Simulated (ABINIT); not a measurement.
# How the form of the self-energy moves the gap of TlBr (Pm-3m), part 2 of 3

Aim: compare treatments of exchange, screening and correlation for the gap of TlBr (Pm-3m).

ABINIT 10.8.3.22 (patched build); PBE and many-body steps on it, plane waves. Known limits of the many-body steps: not at the basis limit; exchange with frozen shells missing; no spin-orbit coupling; coarse k mesh.

So far. Step 5 (G0W0, Hybertsen-Louie plasmon pole): Against G0W0 in ABINIT (2×2×2 mesh, 57 bands, screening to 122.5 eV, Godby-Needs plasmon pole), the gap moves by −0.001 eV. Step 6 (G0W0, von der Linden-Horsch plasmon pole): Against G0W0 in ABINIT (2×2×2 mesh, 57 bands, screening to 122.5 eV, Godby-Needs plasmon pole), the gap moves by +0.001 eV.

## (7) G0W0, Engel-Farid plasmon pole

Level of this step: G0W0 on PBE, plane waves, norm-conserving pseudopotentials (ABINIT).

run.abi reads:

```
acell 3*1.0 Angstrom
rprim 
  3.980000000000 0.000000000000 0.000000000000
  0.000000000000 3.980000000000 0.000000000000
  0.000000000000 0.000000000000 3.980000000000
ntypat 2
znucl 81 35
natom 2
typat 1 2
xred 
  0.000000000000 0.000000000000 0.000000000000
  0.500000000000 0.500000000000 0.500000000000
pp_dirpath "pseudos"
pseudos "Tl.upf, Br.upf"
ecut 27
ngkpt 2 2 2
nshiftk 1
shiftk 0 0 0
kptopt 1
chksymbreak 0
istwfk *1
occopt 1
irdwfk 1
optdriver 4
nband 57
gwcalctyp 0
ecutsigx 27
symsigma 1
nkptgw 2
kptgw 
  0.5000000000 0.0000000000 0.0000000000
  0.0000000000 0.0000000000 0.0000000000
bdgw 
  8 13
  8 12
ecuteps 4.5
irdscr 1
ppmodel 4
indata_prefix "in"
outdata_prefix "out"
tmpdata_prefix "tmp"
```

Launch:

```bash
$ abinit run.abi > log
```

Log:

```text
.Version 10.8.3.22 of ABINIT. v10.8.2 released Aug 2026.

 Symmetries : space group Pm -3 m (#221); Bravais cP (primitive cubic)
[... echo of the input left out ...]
== DATASET  1 ==================================================================
-   mpi_nproc: 1, omp_nthreads: -1 (-1 if OMP is not activated)

--- !DatasetInfo
iteration_state: {dtset: 1, }
dimensions: {natom: 2, nkpt: 4, mband: 57, nsppol: 1, nspinor: 1, nspden: 1, mpw: 2897, }
cutoff_energies: {ecut:  27.0, pawecutdg:  -1.0, }
[...]
Band     E0 <VxcDFT>   SigX SigC(E0)      Z dSigC/dE  Sig(E)    E-E0       E
[...]
11   9.211  -7.982  -3.334  -4.101   0.807  -0.238  -7.540   0.441   9.652
       12   9.211  -7.982  -3.334  -4.101   0.807  -0.238  -7.540   0.441   9.652

== END DATASET(S) ==============================================================
================================================================================

 -outvars: echo values of variables after computation  --------
           etotal      0.0000000000E+00
            nband          57
             nkpt           4
          spgroup         221
 [... the other variables as echoed above ...]

 Calculation completed.
```

Elapsed: 3.3 s, on 1 MPI rank of Arm Neoverse V2, shared host; peak memory 0.14 GiB.

Numbers from this step:

```yaml
g0w0_gap_on_the_points_computed: 2.389 eV
starting_gap_on_the_mesh: 1.863 eV
k_of_the_valence_top: 0.5, 0, 0
k_of_the_conduction_bottom: 0.5, 0, 0
least_direct_g0w0_gap_on_the_computed_points: 2.389 eV
```

Against G0W0 in ABINIT (2×2×2 mesh, 57 bands, screening to 122.5 eV, Godby-Needs plasmon pole), the gap moves by +0.027 eV.

## (8) One-shot SEX

This step: one-shot SEX on PBE, plane waves, norm-conserving pseudopotentials.

run.abi, as its differences from that of step 7:

```diff
@@ -25,3 +25,3 @@
 nband 57
-gwcalctyp 0
+gwcalctyp 6
 ecutsigx 27
@@ -37,3 +37,2 @@
 irdscr 1
-ppmodel 4
 indata_prefix "in"
```

Launch:

```bash
$ abinit run.abi > log
```

Log:

```text
.Version 10.8.3.22 of ABINIT. v10.8.2 released Aug 2026.

 Symmetries : space group Pm -3 m (#221); Bravais cP (primitive cubic)
[... echo of the input left out ...]
== DATASET  1 ==================================================================
-   mpi_nproc: 1, omp_nthreads: -1 (-1 if OMP is not activated)

--- !DatasetInfo
iteration_state: {dtset: 1, }
dimensions: {natom: 2, nkpt: 4, mband: 57, nsppol: 1, nspinor: 1, nspden: 1, mpw: 2897, }
cutoff_energies: {ecut:  27.0, pawecutdg:  -1.0, }
[...]
Band     E0 <VxcDFT>   SigX SigC(E0)      Z dSigC/dE  Sig(E)    E-E0       E
[...]
11   9.211  -7.982  -3.334   1.399   1.000   0.000  -1.935   6.047  15.257
       12   9.211  -7.982  -3.334   1.399   1.000   0.000  -1.935   6.047  15.257

== END DATASET(S) ==============================================================
================================================================================

 -outvars: echo values of variables after computation  --------
           etotal      0.0000000000E+00
            nband          57
             nkpt           4
          spgroup         221
 [... the other variables as echoed above ...]

 Calculation completed.
```

Wall time 2 s (1 MPI rank); peak memory 0.12 GiB.

Numbers from this step:

| Quantity | Value |
| --- | --- |
| quasiparticle gap on the points computed | 1.327 eV |
| starting gap on the mesh | 1.863 eV |
| k of the valence top | 0.5, 0, 0 |
| k of the conduction bottom | 0.5, 0, 0 |
| least direct quasiparticle gap on the computed points | 1.327 eV |

Against G0W0 in ABINIT (2×2×2 mesh, 57 bands, screening to 122.5 eV, Godby-Needs plasmon pole), the gap moves by −1.035 eV.

## (9) One-shot COHSEX

This step: one-shot COHSEX on PBE, plane waves, norm-conserving pseudopotentials.

run.abi, as its differences from that of step 8:

```diff
@@ -25,3 +25,3 @@
 nband 57
-gwcalctyp 6
+gwcalctyp 7
 ecutsigx 27
```

Launch:

```bash
$ abinit run.abi > log
```

Log:

```text
.Version 10.8.3.22 of ABINIT. v10.8.2 released Aug 2026.

 Symmetries : space group Pm -3 m (#221); Bravais cP (primitive cubic)
[... echo of the input left out ...]
== DATASET  1 ==================================================================
-   mpi_nproc: 1, omp_nthreads: -1 (-1 if OMP is not activated)

--- !DatasetInfo
iteration_state: {dtset: 1, }
dimensions: {natom: 2, nkpt: 4, mband: 57, nsppol: 1, nspinor: 1, nspden: 1, mpw: 2897, }
cutoff_energies: {ecut:  27.0, pawecutdg:  -1.0, }
[...]
Band     E0 <VxcDFT>   SigX SigC(E0)      Z dSigC/dE  Sig(E)    E-E0       E
[...]
11   9.211  -7.982  -3.334  -5.333   1.000   0.000  -8.667  -0.686   8.525
       12   9.211  -7.982  -3.334  -5.333   1.000   0.000  -8.667  -0.686   8.525

== END DATASET(S) ==============================================================
================================================================================

 -outvars: echo values of variables after computation  --------
           etotal      0.0000000000E+00
            nband          57
             nkpt           4
          spgroup         221
 [... the other variables as echoed above ...]

 Calculation completed.
```

Wall time 2.1 s (1 MPI rank); peak memory 0.12 GiB.

This step gave:

```yaml
quasiparticle_gap_on_the_points_computed: 3.408 eV
starting_gap_on_the_mesh: 1.863 eV
k_of_the_valence_top: 0.5, 0, 0
k_of_the_conduction_bottom: 0.5, 0, 0
least_direct_quasiparticle_gap_on_the_computed_points: 3.408 eV
```

Against G0W0 in ABINIT (2×2×2 mesh, 57 bands, screening to 122.5 eV, Godby-Needs plasmon pole), the gap moves by +1.046 eV.

## (10) One-shot Hartree-Fock

This step: one-shot Hartree-Fock on PBE, plane waves, norm-conserving pseudopotentials.

run.abi, as its differences from that of step 9:

```diff
@@ -24,4 +24,4 @@
 optdriver 4
-nband 57
-gwcalctyp 7
+nband 14
+gwcalctyp 5
 ecutsigx 27
@@ -35,4 +35,4 @@
   8 12
-ecuteps 4.5
-irdscr 1
+ixc_sigma 40
+fftgw 31
 indata_prefix "in"
```

Launch:

```bash
$ abinit run.abi > log
```

Log:

```text
.Version 10.8.3.22 of ABINIT. v10.8.2 released Aug 2026.

 Symmetries : space group Pm -3 m (#221); Bravais cP (primitive cubic)
[... echo of the input left out ...]
== DATASET  1 ==================================================================
-   mpi_nproc: 1, omp_nthreads: -1 (-1 if OMP is not activated)

--- !DatasetInfo
iteration_state: {dtset: 1, }
dimensions: {natom: 2, nkpt: 4, mband: 14, nsppol: 1, nspinor: 1, nspden: 1, mpw: 2897, }
cutoff_energies: {ecut:  27.0, pawecutdg:  -1.0, }
[...]
Band     E0 <VxcDFT>   SigX SigC(E0)      Z dSigC/dE  Sig(E)    E-E0       E
[...]
11   9.211  -7.982  -3.334   0.000   1.000   0.000  -3.334   4.648  13.858
       12   9.211  -7.982  -3.334   0.000   1.000   0.000  -3.334   4.648  13.858

== END DATASET(S) ==============================================================
================================================================================

 -outvars: echo values of variables after computation  --------
           etotal      0.0000000000E+00
            nband          14
             nkpt           4
          spgroup         221
 [... the other variables as echoed above ...]

 Calculation completed.
```

It took 1.9 s on 1 MPI rank; peak memory 0.11 GiB.

Numbers from this step:

```yaml
quasiparticle_gap_on_the_points_computed: 7.687 eV
starting_gap_on_the_mesh: 1.863 eV
k_of_the_valence_top: 0.5, 0, 0
k_of_the_conduction_bottom: 0.5, 0, 0
least_direct_quasiparticle_gap_on_the_computed_points: 7.687 eV
```

Against G0W0 in ABINIT (2×2×2 mesh, 57 bands, screening to 122.5 eV, Godby-Needs plasmon pole), the gap moves by +5.325 eV.

## (11) Screening, 2×2×2 mesh, 57 bands, screening to 122.5 eV

This step: RPA screening on PBE, plane waves, norm-conserving pseudopotentials.

run.abi, as its differences from that of step 10:

```diff
@@ -23,16 +23,14 @@
 irdwfk 1
-optdriver 4
-nband 14
-gwcalctyp 5
-ecutsigx 27
-symsigma 1
-nkptgw 2
-kptgw 
-  0.5000000000 0.0000000000 0.0000000000
-  0.0000000000 0.0000000000 0.0000000000
-bdgw 
-  8 13
-  8 12
-ixc_sigma 40
-fftgw 31
+optdriver 3
+nband 57
+ecuteps 4.5
+inclvkb 2
+awtr 1
+symchi 1
+gwcalctyp 2
+nfreqre 16
+freqremax 40 eV
+nfreqim 8
+spmeth 1
+nomegasf 120
 indata_prefix "in"
```

Launch:

```bash
$ abinit run.abi > log
```

Log:

```text
.Version 10.8.3.22 of ABINIT. v10.8.2 released Aug 2026.

 Symmetries : space group Pm -3 m (#221); Bravais cP (primitive cubic)
[... echo of the input left out ...]
== DATASET  1 ==================================================================
-   mpi_nproc: 1, omp_nthreads: -1 (-1 if OMP is not activated)

--- !DatasetInfo
iteration_state: {dtset: 1, }
dimensions: {natom: 2, nkpt: 4, mband: 57, nsppol: 1, nspinor: 1, nspden: 1, mpw: 2897, }
cutoff_energies: {ecut:  27.0, pawecutdg:  -1.0, }
electrons: {nelect:   2.00000000E+01, charge:   0.00000000E+00, occopt:   1.00000000E+00, tsmear:   1.00000000E-02, }

 SCREENING: Calculation of the susceptibility and dielectric matrices

 Based on a program developped by R.W. Godby, V. Olevano, G. Onida, and L. Reining.
 Incorporated in ABINIT by V. Olevano, G.-M. Rignanese, and M. Torrent.
.Using double precision arithmetic ; gwpc =  8

[... cell and pseudopotentials left out ...]
--------------------------------------------------------------------------------

 ==== K-mesh for the wavefunctions ====
 Number of points in the irreducible wedge :     4
[... list of points left out ...]
 Together with 48 symmetry operations and time-reversal symmetry
 yields     8 points in the full Brillouin Zone.

 ==== Q-mesh for the screening function ====
 Number of points in the irreducible wedge :     4
[... list of points left out ...]
 Together with 48 symmetry operations and time-reversal symmetry
 yields     8 points in the full Brillouin Zone.

 setmesh: FFT mesh size selected  =    25x   25x   25
          total number of points  =        15625

 vcoul_init : cutoff-mode = AUXILIARY_FUNCTION
 q-points for optical limit:   1
     1)      0.000010    0.000020    0.000030

- screening: taking advantage of time-reversal symmetry
- Maximum band index for partially occupied states nbvw = 10
- Remaining bands to be divided among processors   nbcw = 47
- Number of bands treated by each node ~47

 Number of electrons calculated from density =   20.0000; Expected =   20.0000
 average of density, n =  0.047009
 r_s =    1.7189
 omega_plasma =   20.9145 [eV]

 calculating chi0 at frequencies [eV] :
  1    0.000000E+00    0.000000E+00
  2    2.666667E+00    0.000000E+00
  3    5.333333E+00    0.000000E+00
[...]
23    0.000000E+00    5.326562E+01
 24    0.000000E+00    7.499857E+01

--------------------------------------------------------------------------------
  q-point number  1        q = ( 0.000000, 0.000000, 0.000000) [r.l.u.]
--------------------------------------------------------------------------------
[... chi0 elements left out ...]
  [... further frequencies ...]

 No. of calculated frequencies >  15, stop printing
 For q-point:  0.000010 0.000020 0.000030
  dielectric constant =  16.1185
  dielectric constant without local fields =  18.3458

  Average fulfillment of the sum rule on Im[epsilon] for q-point    1 :     67.55  [%]
[... wings left out ...]
  q-point number  2        q = ( 0.500000, 0.000000, 0.000000) [r.l.u.]
--------------------------------------------------------------------------------
[... chi0 elements left out ...]
  [... further frequencies ...]

 No. of calculated frequencies >  15, stop printing
  Average fulfillment of the sum rule on Im[epsilon] for q-point    2 :     86.44  [%]

 [... 2 further q-points ...]
```

It took 6 s on 1 MPI rank; peak memory 0.2 GiB.

This step gave:

```
ε∞ with local fields, on this mesh, along the program's q direction : 16.12
the same without local fields                                       : 18.35
plasma frequency                                                    : 20.91 eV
plane waves in the screening matrix                                 : 179
```

## (12) G0W0, contour deformation

This step: G0W0 on PBE, plane waves, norm-conserving pseudopotentials.

run.abi, as its differences from that of step 11:

```diff
@@ -23,14 +23,16 @@
 irdwfk 1
-optdriver 3
+optdriver 4
 nband 57
+gwcalctyp 2
+ecutsigx 27
+symsigma 1
+nkptgw 2
+kptgw 
+  0.5000000000 0.0000000000 0.0000000000
+  0.0000000000 0.0000000000 0.0000000000
+bdgw 
+  8 13
+  8 12
 ecuteps 4.5
-inclvkb 2
-awtr 1
-symchi 1
-gwcalctyp 2
-nfreqre 16
-freqremax 40 eV
-nfreqim 8
-spmeth 1
-nomegasf 120
+irdscr 1
 indata_prefix "in"
```

Launch:

```bash
$ abinit run.abi > log
```

Log:

```text
.Version 10.8.3.22 of ABINIT. v10.8.2 released Aug 2026.

 Symmetries : space group Pm -3 m (#221); Bravais cP (primitive cubic)
[... echo of the input left out ...]
== DATASET  1 ==================================================================
-   mpi_nproc: 1, omp_nthreads: -1 (-1 if OMP is not activated)

--- !DatasetInfo
iteration_state: {dtset: 1, }
dimensions: {natom: 2, nkpt: 4, mband: 57, nsppol: 1, nspinor: 1, nspden: 1, mpw: 2897, }
cutoff_energies: {ecut:  27.0, pawecutdg:  -1.0, }
[...]
Band     E0 <VxcDFT>   SigX SigC(E0)      Z dSigC/dE  Sig(E)    E-E0       E
[...]
12   9.211  -7.982  -3.334  -4.076   0.792  -0.263  -7.529   0.452   9.663
       12   0.000   0.000   0.000  -0.060   0.000   0.000  -0.047  -0.047  -0.047

== END DATASET(S) ==============================================================
================================================================================

 -outvars: echo values of variables after computation  --------
           etotal      0.0000000000E+00
            nband          57
             nkpt           4
          spgroup         221
 [... the other variables as echoed above ...]

 Calculation completed.
```

Run time: 4.1 s. Hardware: 1 MPI rank; peak memory 0.19 GiB.

This step gave:

* G0W0 gap on the points computed: 2.383 eV
* starting gap on the mesh: 1.863 eV
* k of the valence top: 0.5, 0, 0
* k of the conduction bottom: 0.5, 0, 0
* least direct G0W0 gap on the computed points: 2.383 eV

Against G0W0 in ABINIT (2×2×2 mesh, 57 bands, screening to 122.5 eV, Godby-Needs plasmon pole), the gap moves by +0.021 eV.

(Part 2 of 3 ends here.)

[Paths, hosts, dates, memory and timing lines, banners, echoed tables and standing remarks are left out of the program output.]

[Logs are printed without paths, hosts, clocks, repeated set-up lines and the standing remarks that a program may print on its own settings, such as how far it seeks lower states.]

[Runs of the session that timed out or met a known fault of the program may be left out.]

[Hosts, paths, dates, database ids (printed as entryN), source tags and the programs' standing remarks are cut or masked in the printed files.]

[G0W0 gaps are taken among the corrected bands and points alone; a level outside them can change the order at an edge.]

[Where the unnamed code stands beside ABINIT at settings called matched, ABINIT's density can come from a denser mesh and the files from another edition; pairs whose starting gaps differed by over 0.03 eV were left out, so agreement reads better than it is.]
